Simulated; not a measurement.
# B_i (void) in Al2O3 (R-3c), charge −1

How does the lattice of Al2O3 (R-3c) respond to B_i (void) at charge −1, and which states lie at the filling edge? The model is a cell of 80 host atoms with 1 B put in.

Calculated with an electronic-structure code; plane-wave PAW DFT, PBEsol; relaxation and single points of a defect supercell at fixed charge in a uniform background.

**1. Starting point**

The cell holds 81 atoms: 32 Al, 48 O and 1 B. Cell: a = 10.278 Å, b = 10.278 Å, c = 10.278 Å, α = 55.3°, β = 55.3°, γ = 55.3°. It derives from Al2O3 (space group R-3c). Nearest the centre at fractional (0.495, 0.496, 0.009): B81 at 0.00 Å, Al63 at 1.93 Å, Al12 at 1.93 Å, O47 at 1.93 Å, O10 at 1.93 Å, O59 at 1.98 Å, O28 at 1.98 Å, O75 at 2.04 Å. The cell carries charge −1.

Coordinates:

```xyz
81
Lattice="4.7733 2.7559 8.6752 -4.7733 2.7559 8.6752 0.0000 -5.5117 8.6752" Properties=species:S:1:pos:R:3 pbc="T T T"
Al    0.0000    0.0000    8.4317
Al    0.0000    0.0000   11.0876
Al    0.0000    0.0000    1.9253
Al    0.0000    0.0000    4.5811
O     0.9268   -1.3779    5.4220
O     1.6567    0.1137    7.5908
O    -1.6567   -0.1137    5.4220
O     0.7299    1.4916    5.4220
O    -0.7299   -1.4916    7.5908
O    -0.9268    1.3779    7.5908
Al    0.0000   -2.7559   12.7694
Al    0.0000   -2.7559   15.4252
Al    0.0000   -2.7559    6.2629
Al    0.0000   -2.7559    8.9188
O     0.9268   -4.1338    9.7597
O     1.6567   -2.6422   11.9285
O    -1.6567   -2.8696    9.7597
O     0.7299   -1.2642    9.7597
O    -0.7299   -4.2475   11.9285
O    -0.9268   -1.3779   11.9285
Al   -2.3867    1.3779   12.7694
Al   -2.3867    1.3779   15.4252
Al   -2.3867    1.3779    6.2629
Al   -2.3867    1.3779    8.9188
O    -1.4598    0.0000    9.7597
O    -0.7299    1.4916   11.9285
O    -4.0434    1.2642    9.7597
O    -1.6567    2.8696    9.7597
O    -3.1166   -0.1137   11.9285
O    -3.3135    2.7559   11.9285
Al   -2.3867   -1.3779   17.1070
Al   -2.3867   -1.3779   19.7628
Al   -2.3867   -1.3779   10.6005
Al   -2.3867   -1.3779   13.2564
O    -1.4598   -2.7559   14.0973
O    -0.7299   -1.2642   16.2661
O    -4.0434   -1.4916   14.0973
O    -1.6567    0.1137   14.0973
O    -3.1166   -2.8696   16.2661
O    -3.3135    0.0000   16.2661
Al    2.3867    1.3779   12.7694
Al    2.3867    1.3779   15.4252
Al    2.3867    1.3779    6.2629
Al    2.3867    1.3779    8.9188
O     3.3135    0.0000    9.7597
O     4.0434    1.4916   11.9285
O     0.7299    1.2642    9.7597
O     3.1166    2.8696    9.7597
O     1.6567   -0.1137   11.9285
O     1.4598    2.7559   11.9285
Al    2.3867   -1.3779   17.1070
Al    2.3867   -1.3779   19.7628
Al    2.3867   -1.3779   10.6005
Al    2.3867   -1.3779   13.2564
O     3.3135   -2.7559   14.0973
O     4.0434   -1.2642   16.2661
O     0.7299   -1.4916   14.0973
O     3.1166    0.1137   14.0973
O     1.6567   -2.8696   16.2661
O     1.4598    0.0000   16.2661
Al    0.0000    2.7559   17.1070
Al    0.0000    2.7559   19.7628
Al    0.0000    2.7559   10.6005
Al    0.0000    2.7559   13.2564
O     0.9268    1.3779   14.0973
O     1.6567    2.8696   16.2661
O    -1.6567    2.6422   14.0973
O     0.7299    4.2475   14.0973
O    -0.7299    1.2642   16.2661
O    -0.9268    4.1338   16.2661
Al    0.0000    0.0000   21.4446
Al    0.0000    0.0000   24.1004
Al    0.0000    0.0000   14.9382
Al    0.0000    0.0000   17.5940
O     0.9268   -1.3779   18.4349
O     1.6567    0.1137   20.6037
O    -1.6567   -0.1137   18.4349
O     0.7299    1.4916   18.4349
O    -0.7299   -1.4916   20.6037
O    -0.9268    1.3779   20.6037
B    -0.0052    2.6795    8.6753
```

Screening for the image-charge correction: ε∞ = (3.29, 3.29, 3.26), ε0 = (9.66, 9.66, 11.75), from a response run on this crystal (DFPT, PBEsol) at that run's own cell.

The cell's shortest repeat is 9.5 Å.

**2. Relaxation, PBEsol**

Each atom starts 0.05 Å or so off its site in a random direction. Forces are taken at one point at (¼, ¼, ¼). The cell holds 1 electron more than the neutral one, with a uniform background that keeps it neutral on the whole.

Input file qm1.relax/input.yaml:

```yaml
crystal:
  lattice:
    - [2.38665266, 1.37793456, 4.33762254]
    - [-2.38665266, 1.37793456, 4.33762254]
    - [0.0, -2.75586912, 4.33762254]
  atoms:
    - { symbol: Al, position: [0.6479532, 0.6479532, 0.6479532] }
    - { symbol: Al, position: [0.8520468, 0.8520468, 0.8520468] }
    - { symbol: Al, position: [0.1479532, 0.1479532, 0.1479532] }
    - { symbol: Al, position: [0.3520468, 0.3520468, 0.3520468] }
    - { symbol: O, position: [0.44416831, 0.05583169, 0.75] }
    - { symbol: O, position: [0.94416831, 0.25, 0.55583169] }
    - { symbol: O, position: [0.05583169, 0.75, 0.44416831] }
    - { symbol: O, position: [0.75, 0.44416831, 0.05583169] }
    - { symbol: O, position: [0.25, 0.55583169, 0.94416831] }
    - { symbol: O, position: [0.55583169, 0.94416831, 0.25] }
  supercell: [2, 2, 2]
  defects:
    - { interstitial: { symbol: B, position: [0.494839, 0.495925, 0.009237] } }
total_charge: -1
basis:
  ecutwfc: 420
  xc_grid: 2
hamiltonian:
  xc: pbesol
  pseudopotentials: { kind: paw, paw: { folder: soft_1 }, xc_functional: pbe }
kpoints:
  mp_grid: { grid: [1, 1, 1], shift: [0.25, 0.25, 0.25] }
scf:
  occupations: { method: fixed }
  max_iter: 60
output:
  forces: true
  charged_corrections: { epsilon: [3.29, 3.29, 3.26], static_epsilon: [9.66, 9.66, 11.75] }
relax:
  f_tol: 0.02
  max_steps: 80
  random_displacement: { amplitude: 0.05, seed: 5882 }
checkpoint:
  write: "../qm1.relax.run"
  compress: false
  write_wavefunctions: true
  write_every: 100000
```

Started as:

```
> dft run input.yaml --threads 4 --pin off --max-ram 7536MiB --backend cpu --events-out ev --progress --plain --runs-dir out
```

Numbers of over 12 decimals in the logs are rounded to 6 here.

The program printed:

```text
[... repeated set-up lines and file paths are left out, and long positions are rounded to six places ...]
Engine: dft, aarch64-unknown-linux-gnu
Pseudopotentials: kind: paw
Pseudopotential: Al, paw, valence charge 3, recommended cutoff 420 eV (normal), soft_1/Al.paw
Pseudopotential: O, paw, valence charge 6, recommended cutoff 420 eV (normal), soft_1/O.paw
Pseudopotential: B, paw, valence charge 3, recommended cutoff 420 eV (normal), soft_1/B.paw
Functional definition: PBEsol
  exchange = pbesol_x
  correlation = pbesol_c
Crystal: 81 atoms, lattice volume = 684.717 Å³
Basis set: ecut = 420 eV, 13355 PW (Γ), exchange–correlation on 144×144×144 points (8 copies of the dense FFT grid, shifted against one another)
Bands: 275, of which v1, the nominal top of the filled ones, is band 194 counted from 1 (193 counted from 0)
Symmetry: 1 space group operations
k-points: 1
Non-local potential: Al, projectors of the file, l = 0: 2, l = 1: 2, l = 2: 1
Non-local potential: O, projectors of the file, l = 0: 2, l = 1: 2, l = 2: 1
Non-local potential: B, projectors of the file, l = 0: 2, l = 1: 2, l = 2: 1
PAW form: soft (Blöchl's): semilocal exchange-correlation on the pseudo side does not see the compensation charge
PAW frozen core: Al, regenerated for the run's functional, and the local potential with it (the file was generated under x = pbe(κ = 0.804, μ = 0.219515), c = pbe(β = 0.066725))
PAW frozen core: O, regenerated for the run's functional, and the local potential with it (the file was generated under x = pbe(κ = 0.804, μ = 0.219515), c = pbe(β = 0.066725))
PAW frozen core: B, regenerated for the run's functional, and the local potential with it (the file was generated under x = pbe(κ = 0.804, μ = 0.219515), c = pbe(β = 0.066725))
PAW one-centre angular grid: Al, 110 points (default); XC on 64 Gauss nodes
PAW one-centre angular grid: O, 110 points (default); XC on 64 Gauss nodes
PAW one-centre angular grid: B, 110 points (default); XC on 64 Gauss nodes
Initial density: superposition of atomic densities (chi_scale 0.1, normalization cell, long waves kept (reshape's long-wave potential 0.18 eV rms))
Initial wavefunctions: pseudopotential atomic-orbital guess
Functional: x = pbesol(κ = 0.804, μ = 0.123457), c = pbesol(β = 0.046)
SCF iter   1: F=—  HF=-43981.747582 eV  |F-HF|=—  |Δ(HF+E_count)|=         —  Δρ=1.15e-1  dr2=9.61e1  ethr=3.10e-3  ⟨swp⟩=4.0  Hψ=847  notcnv=0  defer=78
preconditioner: auto → Resta (q_TF=auto, 2.482 Å⁻¹)  ε∞=3.4  [insulator: Δε(μ)=2.051 eV  Ē_g=18.153 eV  n_scr=174 (ndim 8)  ℏωp=28.0 eV  f_vac=0.000  ε∞_Penn≈3.4]
SCF iter   2: F=—  HF=-43956.620116 eV  |F-HF|=—  |Δ(HF+E_count)|=    2.51e1  Δρ=3.97e-2  dr2=5.72e0  ethr=3.10e-3  ⟨swp⟩=3.0  Hψ=484  notcnv=0  defer=77
SCF iter   3: F=—  HF=-43955.348331 eV  |F-HF|=—  |Δ(HF+E_count)|=    1.27e0  Δρ=2.08e-2  dr2=1.96e0  ethr=1.47e-3  ⟨swp⟩=2.0  Hψ=285  notcnv=0  defer=79
SCF iter   4: F=—  HF=-43955.760172 eV  |F-HF|=—  |Δ(HF+E_count)|=   4.12e-1  Δρ=1.79e-2  dr2=5.08e0  ethr=5.04e-4  ⟨swp⟩=4.0  Hψ=486  notcnv=0  defer=79  recentre
SCF iter   5: F=—  HF=-43955.062352 eV  |F-HF|=—  |Δ(HF+E_count)|=   6.98e-1  Δρ=5.80e-3  dr2=5.41e-1  ethr=5.04e-4  ⟨swp⟩=2.0  Hψ=288  notcnv=0  defer=78
SCF iter   6: F=—  HF=-43955.230399 eV  |F-HF|=—  |Δ(HF+E_count)|=   1.68e-1  Δρ=1.11e-2  dr2=2.17e0  ethr=1.40e-4  ⟨swp⟩=4.0  Hψ=351  notcnv=0  defer=79  recentre
SCF iter   7: F=—  HF=-43955.059812 eV  |F-HF|=—  |Δ(HF+E_count)|=   1.71e-1  Δρ=4.63e-3  dr2=3.82e-1  ethr=1.40e-4  ⟨swp⟩=2.0  Hψ=287  notcnv=0  defer=79
SCF iter   8: F=—  HF=-43955.037688 eV  |F-HF|=—  |Δ(HF+E_count)|=   2.21e-2  Δρ=8.45e-4  dr2=5.05e-3  ethr=9.84e-5  ⟨swp⟩=2.0  Hψ=202  notcnv=0  defer=79
SCF iter   9: F=—  HF=-43955.037866 eV  |F-HF|=—  |Δ(HF+E_count)|=   1.79e-4  Δρ=5.19e-4  dr2=3.92e-3  ethr=1.30e-6  ⟨swp⟩=2.0  Hψ=341  notcnv=0  defer=79
SCF iter  10: F=—  HF=-43955.037823 eV  |F-HF|=—  |Δ(HF+E_count)|=   4.31e-5  Δρ=4.60e-4  dr2=3.53e-3  ethr=1.01e-6  ⟨swp⟩=1.0  Hψ=198  notcnv=0  defer=79
SCF iter  11: F=—  HF=-43955.037683 eV  |F-HF|=—  |Δ(HF+E_count)|=   1.41e-4  Δρ=2.60e-4  dr2=1.15e-3  ethr=9.09e-7  ⟨swp⟩=1.0  Hψ=198  notcnv=0  defer=79
SCF iter  12: F=—  HF=-43955.037617 eV  |F-HF|=—  |Δ(HF+E_count)|=   6.61e-5  Δρ=3.08e-5  dr2=1.62e-5  ethr=2.96e-7  ⟨swp⟩=2.0  Hψ=199  notcnv=0  defer=79
SCF iter  13: F=-43955.037616 eV  HF=-43955.037616 eV  |F-HF|=1.51e-7  |Δ(HF+E_count)|=   8.84e-7  Δρ=5.56e-6  dr2=2.57e-7  ethr=2.58e-9  ⟨swp⟩=4.0  Hψ=621  notcnv=0
SCF 1 converged in 13 iterations: F = -43955.037616 eV  dr2 = 2.57e-7
  greatest PAW one-centre occupation: 0.869 electrons in one spin orbital (limit 2), on the O atom at site 58 (counted from 0), in its partial waves of l = 0
relax step   1: F+E_penalty+E_count = -43955.03761556 eV  Δ(F+E_penalty+E_count) = +0.000e0 eV  max|allowed force component| = 4.180e0 eV/Å  Δτ_max = 0.0000 Å  (13 SCF iters, dr2 threshold 1.00e-5 eV, accepted)
[... the SCF cycles and remarks between the steps are left out from here to the last step ...]
relax step   2: F+E_penalty+E_count = -43958.02479991 eV  Δ(F+E_penalty+E_count) = -2.987e0 eV  max|allowed force component| = 3.226e0 eV/Å  Δτ_max = 0.1123 Å  (9 SCF iters, dr2 threshold 1.00e-4 eV, accepted)
relax step   3: F+E_penalty+E_count = -43960.77383476 eV  Δ(F+E_penalty+E_count) = -2.749e0 eV  max|allowed force component| = 9.642e-1 eV/Å  Δτ_max = 0.1905 Å  (6 SCF iters, dr2 threshold 1.00e-4 eV, accepted)
relax step   4: F+E_penalty+E_count = -43961.03772556 eV  Δ(F+E_penalty+E_count) = -2.639e-1 eV  max|allowed force component| = 7.166e-1 eV/Å  Δτ_max = 0.0533 Å  (5 SCF iters, dr2 threshold 8.30e-5 eV, accepted)
relax step   5: F+E_penalty+E_count = -43960.95998994 eV  Δ(F+E_penalty+E_count) = +7.774e-2 eV  max|allowed force component| = 6.175e-1 eV/Å  Δτ_max = 0.2000 Å  (6 SCF iters, dr2 threshold 4.59e-5 eV, rejected (line search))
relax step   6: F+E_penalty+E_count = -43961.11560366 eV  Δ(F+E_penalty+E_count) = -7.788e-2 eV  max|allowed force component| = 4.200e-1 eV/Å  Δτ_max = 0.1000 Å  (9 SCF iters, accepted)
relax step   7: F+E_penalty+E_count = -43961.16707450 eV  Δ(F+E_penalty+E_count) = -5.147e-2 eV  max|allowed force component| = 2.238e-1 eV/Å  Δτ_max = 0.1000 Å  (5 SCF iters, dr2 threshold 6.06e-5 eV, accepted)
relax step   8: F+E_penalty+E_count = -43961.20246782 eV  Δ(F+E_penalty+E_count) = -3.539e-2 eV  max|allowed force component| = 2.641e-1 eV/Å  Δτ_max = 0.0894 Å  (6 SCF iters, dr2 threshold 1.42e-5 eV, accepted)
[...]
relax step  20: F+E_penalty+E_count = -43962.24183840 eV  Δ(F+E_penalty+E_count) = -4.288e-2 eV  max|allowed force component| = 6.000e-1 eV/Å  Δτ_max = 0.1467 Å  (6 SCF iters, dr2 threshold 3.86e-5 eV, accepted)
relax step  21: F+E_penalty+E_count = -43962.26517996 eV  Δ(F+E_penalty+E_count) = -2.334e-2 eV  max|allowed force component| = 1.088e0 eV/Å  Δτ_max = 0.1911 Å  (6 SCF iters, dr2 threshold 1.00e-4 eV, accepted)
relax step  22: F+E_penalty+E_count = -43962.12291752 eV  Δ(F+E_penalty+E_count) = +1.423e-1 eV  max|allowed force component| = 1.620e0 eV/Å  Δτ_max = 0.1570 Å  (6 SCF iters, dr2 threshold 1.00e-4 eV, rejected (line search))
relax step  23: F+E_penalty+E_count = -43962.41487512 eV  Δ(F+E_penalty+E_count) = -1.497e-1 eV  max|allowed force component| = 5.537e-1 eV/Å  Δτ_max = 0.0776 Å  (8 SCF iters, accepted)
relax step  24: F+E_penalty+E_count = -43962.52203105 eV  Δ(F+E_penalty+E_count) = -1.072e-1 eV  max|allowed force component| = 4.936e-1 eV/Å  Δτ_max = 0.1000 Å  (5 SCF iters, dr2 threshold 7.94e-5 eV, accepted)
relax step  25: F+E_penalty+E_count = -43962.68993221 eV  Δ(F+E_penalty+E_count) = -1.679e-1 eV  max|allowed force component| = 7.295e-1 eV/Å  Δτ_max = 0.1464 Å  (5 SCF iters, dr2 threshold 6.31e-5 eV, accepted)
relax step  26: F+E_penalty+E_count = -43962.83103376 eV  Δ(F+E_penalty+E_count) = -1.411e-1 eV  max|allowed force component| = 8.006e-1 eV/Å  Δτ_max = 0.1961 Å  (6 SCF iters, dr2 threshold 1.00e-4 eV, accepted)
relax step  27: F+E_penalty+E_count = -43962.93961903 eV  Δ(F+E_penalty+E_count) = -1.086e-1 eV  max|allowed force component| = 8.883e-1 eV/Å  Δτ_max = 0.2000 Å  (6 SCF iters, dr2 threshold 1.00e-4 eV, accepted)
relax step  28: F+E_penalty+E_count = -43962.97754808 eV  Δ(F+E_penalty+E_count) = -3.793e-2 eV  max|allowed force component| = 8.887e-1 eV/Å  Δτ_max = 0.0805 Å  (5 SCF iters, dr2 threshold 1.00e-4 eV, accepted)
relax step  29: F+E_penalty+E_count = -43962.98647979 eV  Δ(F+E_penalty+E_count) = -8.932e-3 eV  max|allowed force component| = 7.414e-1 eV/Å  Δτ_max = 0.0481 Å  (5 SCF iters, dr2 threshold 1.00e-4 eV, accepted)
relax step  30: F+E_penalty+E_count = -43962.97576830 eV  Δ(F+E_penalty+E_count) = +1.071e-2 eV  max|allowed force component| = 8.507e-1 eV/Å  Δτ_max = 0.1345 Å  (5 SCF iters, dr2 threshold 1.00e-4 eV, rejected (line search))
relax step  31: F+E_penalty+E_count = -43963.01839290 eV  Δ(F+E_penalty+E_count) = -3.191e-2 eV  max|allowed force component| = 6.181e-2 eV/Å  Δτ_max = 0.0672 Å  (7 SCF iters, accepted)
relax step  32: F+E_penalty+E_count = -43963.01924057 eV  Δ(F+E_penalty+E_count) = -8.477e-4 eV  max|allowed force component| = 4.661e-2 eV/Å  Δτ_max = 0.0118 Å  (6 SCF iters, accepted)
SCF iter   1: F=—  HF=-43963.019802 eV  |F-HF|=—  |Δ(HF+E_count)|=         —  Δρ=4.78e-4  dr2=1.13e-3  ethr=2.41e-6  ⟨swp⟩=5.0  Hψ=540  notcnv=0  defer=79
SCF iter   2: F=—  HF=-43963.019535 eV  |F-HF|=—  |Δ(HF+E_count)|=   2.67e-4  Δρ=2.40e-4  dr2=2.75e-4  ethr=2.90e-7  ⟨swp⟩=2.0  Hψ=286  notcnv=0  defer=79
SCF iter   3: F=—  HF=-43963.019467 eV  |F-HF|=—  |Δ(HF+E_count)|=   6.80e-5  Δρ=6.19e-5  dr2=1.94e-5  ethr=7.07e-8  ⟨swp⟩=2.0  Hψ=340  notcnv=0  defer=78
SCF iter   4: F=—  HF=-43963.019921 eV  |F-HF|=—  |Δ(HF+E_count)|=   4.54e-4  Δρ=1.69e-5  dr2=1.47e-6  ethr=5.01e-9  ⟨swp⟩=2.0  Hψ=385  notcnv=0  defer=77
SCF iter   5: F=-43963.019921 eV  HF=-43963.019921 eV  |F-HF|=3.44e-8  |Δ(HF+E_count)|=   2.31e-7  Δρ=3.84e-6  dr2=8.68e-8  ethr=2.58e-11  ⟨swp⟩=3.0  Hψ=848  notcnv=0
SCF 33 converged in 5 iterations: F = -43963.019921 eV  dr2 = 8.68e-8
relax step  33: F+E_penalty+E_count = -43963.01992099 eV  Δ(F+E_penalty+E_count) = -6.804e-4 eV  max|allowed force component| = 9.766e-3 eV/Å  Δτ_max = 0.0086 Å  (5 SCF iters, accepted)
NSCF: frozen V_eff on 1 k-points
the band table was solved once a step of the walk had ended and its energy, with any forces and stress, was formed, with the checks that follow a solve (1413 applications of the Hamiltonian). They found nothing against the state; [...]
SCF converged after 5 iterations
Free energy (F): -43963.019921 eV
Harris-Foulkes:  -43963.019921 eV  (|F-HF|=3.44e-8)
Internal energy: -43963.019921 eV  (E = F + TS)
E sigma→0 (E₀):  -43963.019921 eV
Fermi energy:    11.839237 eV
--- Per-component energies (eV) ---
  E_band       = 524.100865
  E_kinetic    = 9180.662994
  E_local      = -15689.059166  (includes V_loc(G=0)·N_el)
  E_nonlocal   = 2847.069708
  E_hartree    = 5946.843821
  E_xc         = -4728.380389
  E_vxc        = -5473.142068  (∫ρ·V_xc dr)
  E_paw        = -22259.949995  (= ΣΔE_a)
  E_vpaw       = -2235.156082  (= ΣTr[D̂ρ^β])
  E_aug_tail   = 0.038068  (compensation charges beyond the density's cutoff)
  E_ewald      = -19262.565942
  E_core_change = 2.320981  (= ΣΔE_core)
  E_smearing   = -0.000000  (= −TS)
  E_closure    = 0.000000  (closes the sum)
  E_deformation_potential = -18.756915  (in the stress; not in F)
  Σ components = -43963.019921   (vs F -43963.019921, Δ=0.00e0)
--- Forces (eV/Å), atoms counted from 1 ---
  atom   1  Al     0.00070356    -0.00386166     0.00055012
  atom   2  Al     0.00077147     0.00062916     0.00266076
  [... 7 atoms left out ...]
  atom  10  O      0.00015345     0.00007533     0.00589088
  [... 1 atom left out ...]
  atom  12  Al     0.00153258     0.00420547    -0.00267803
  [... 15 atoms left out ...]
  atom  28  O      0.00327826    -0.00829924     0.00015842
  [... 7 atoms left out ...]
  atom  36  O     -0.00005823    -0.00149647    -0.00062247
  [... 10 atoms left out ...]
  atom  47  O      0.00112687    -0.00165893     0.00640174
  [... 11 atoms left out ...]
  atom  59  O      0.00091907    -0.00279627     0.00071241
  [... 3 atoms left out ...]
  atom  63  Al    -0.00203457     0.00143095     0.00272701
  [... 11 atoms left out ...]
  atom  75  O      0.00374335     0.00976589    -0.00359771
  [... 5 atoms left out ...]
  atom  81  B     -0.00488473     0.00348494    -0.00398616
  max |Σ_I F_I| component: 8.23e-5 eV/Å
--- Charged-cell corrections in eV (Makov–Payne, q = -1.000 e, ε = [9.660, 9.660, 11.750]) ---
  F (periodic)     = -43963.019921  (uncorrected; the corrections below are reported, never added to it)
  E_corr1          = +0.228800  (monopole, q²α_M/2ε̄L, of the cell on which ε is isotropic)
  F Makov-Payne    = -43962.791121  (F + E_corr1; no measured alignment; for a localised charge, not one spread in a band: unchecked)
  no potential alignment in this run, which stands beside a crystal: run the host's input off dft write-host-input, and read the two finished runs by dft place-levels (neither reads a slab, a wire or a sheet, whose cell leaves a vacuum)
--- Band table (eV) ---
  k-point 0: bands = ["-11.5237", "-11.0115", "-10.6494", "-10.5530", [... 267 left out ...] "20.6781", "20.7306", "20.7832", "20.8216"]
--- Relaxed structure (33 steps of the walk, 28 accepted, 0 SCFs on fresh bases) ---
  F+E_penalty+E_count = -43963.01992099 eV   max|allowed force component| = 9.766e-3 eV/Å
  atoms:
    - { symbol: Al, position: [0.323046, 0.316856, 0.314237] }
    - { symbol: Al, position: [0.425101, 0.427594, 0.427712] }
    [... 7 atoms left out ...]
    - { symbol: O, position: [0.261975, 0.479431, 0.119258] }
    [... 1 atom left out ...]
    - { symbol: Al, position: [0.424156, 0.430007, 0.926994] }
    [... 15 atoms left out ...]
    - { symbol: O, position: [0.362170, 0.749794, 0.015265] }
    [... 7 atoms left out ...]
    - { symbol: O, position: [0.471075, 0.628417, 0.778187] }
    [... 10 atoms left out ...]
    - { symbol: O, position: [0.628343, 0.305806, 0.260152] }
    [... 11 atoms left out ...]
    - { symbol: O, position: [0.625133, 0.277997, 0.973713] }
    [... 3 atoms left out ...]
    - { symbol: Al, position: [0.571708, 0.606980, 0.042585] }
    [... 11 atoms left out ...]
    - { symbol: O, position: [0.733790, 0.537663, 0.856475] }
    [... 5 atoms left out ...]
    - { symbol: B, position: [0.512217, 0.406650, 0.178424] }
```

The job ended after 4.2 min (4 threads of Arm Neoverse V1, shared host; peak memory 1.4 GiB).

[end of part 1 of 2]

[Logs are printed without paths, hosts, clocks, repeated set-up lines and the standing remarks that a program may print on its own settings, such as how far it seeks lower states.]

[Hosts, paths, dates, database ids (printed as entryN), source tags and the programs' standing remarks are cut or masked in the printed files.]

[A defect's name tells the site on which it was built; relaxed atoms can leave that site.]

[For some hosts the program warned that the k-mesh of the response run may be too coarse for force constants and the static dielectric constant; such warnings are not shown here.]
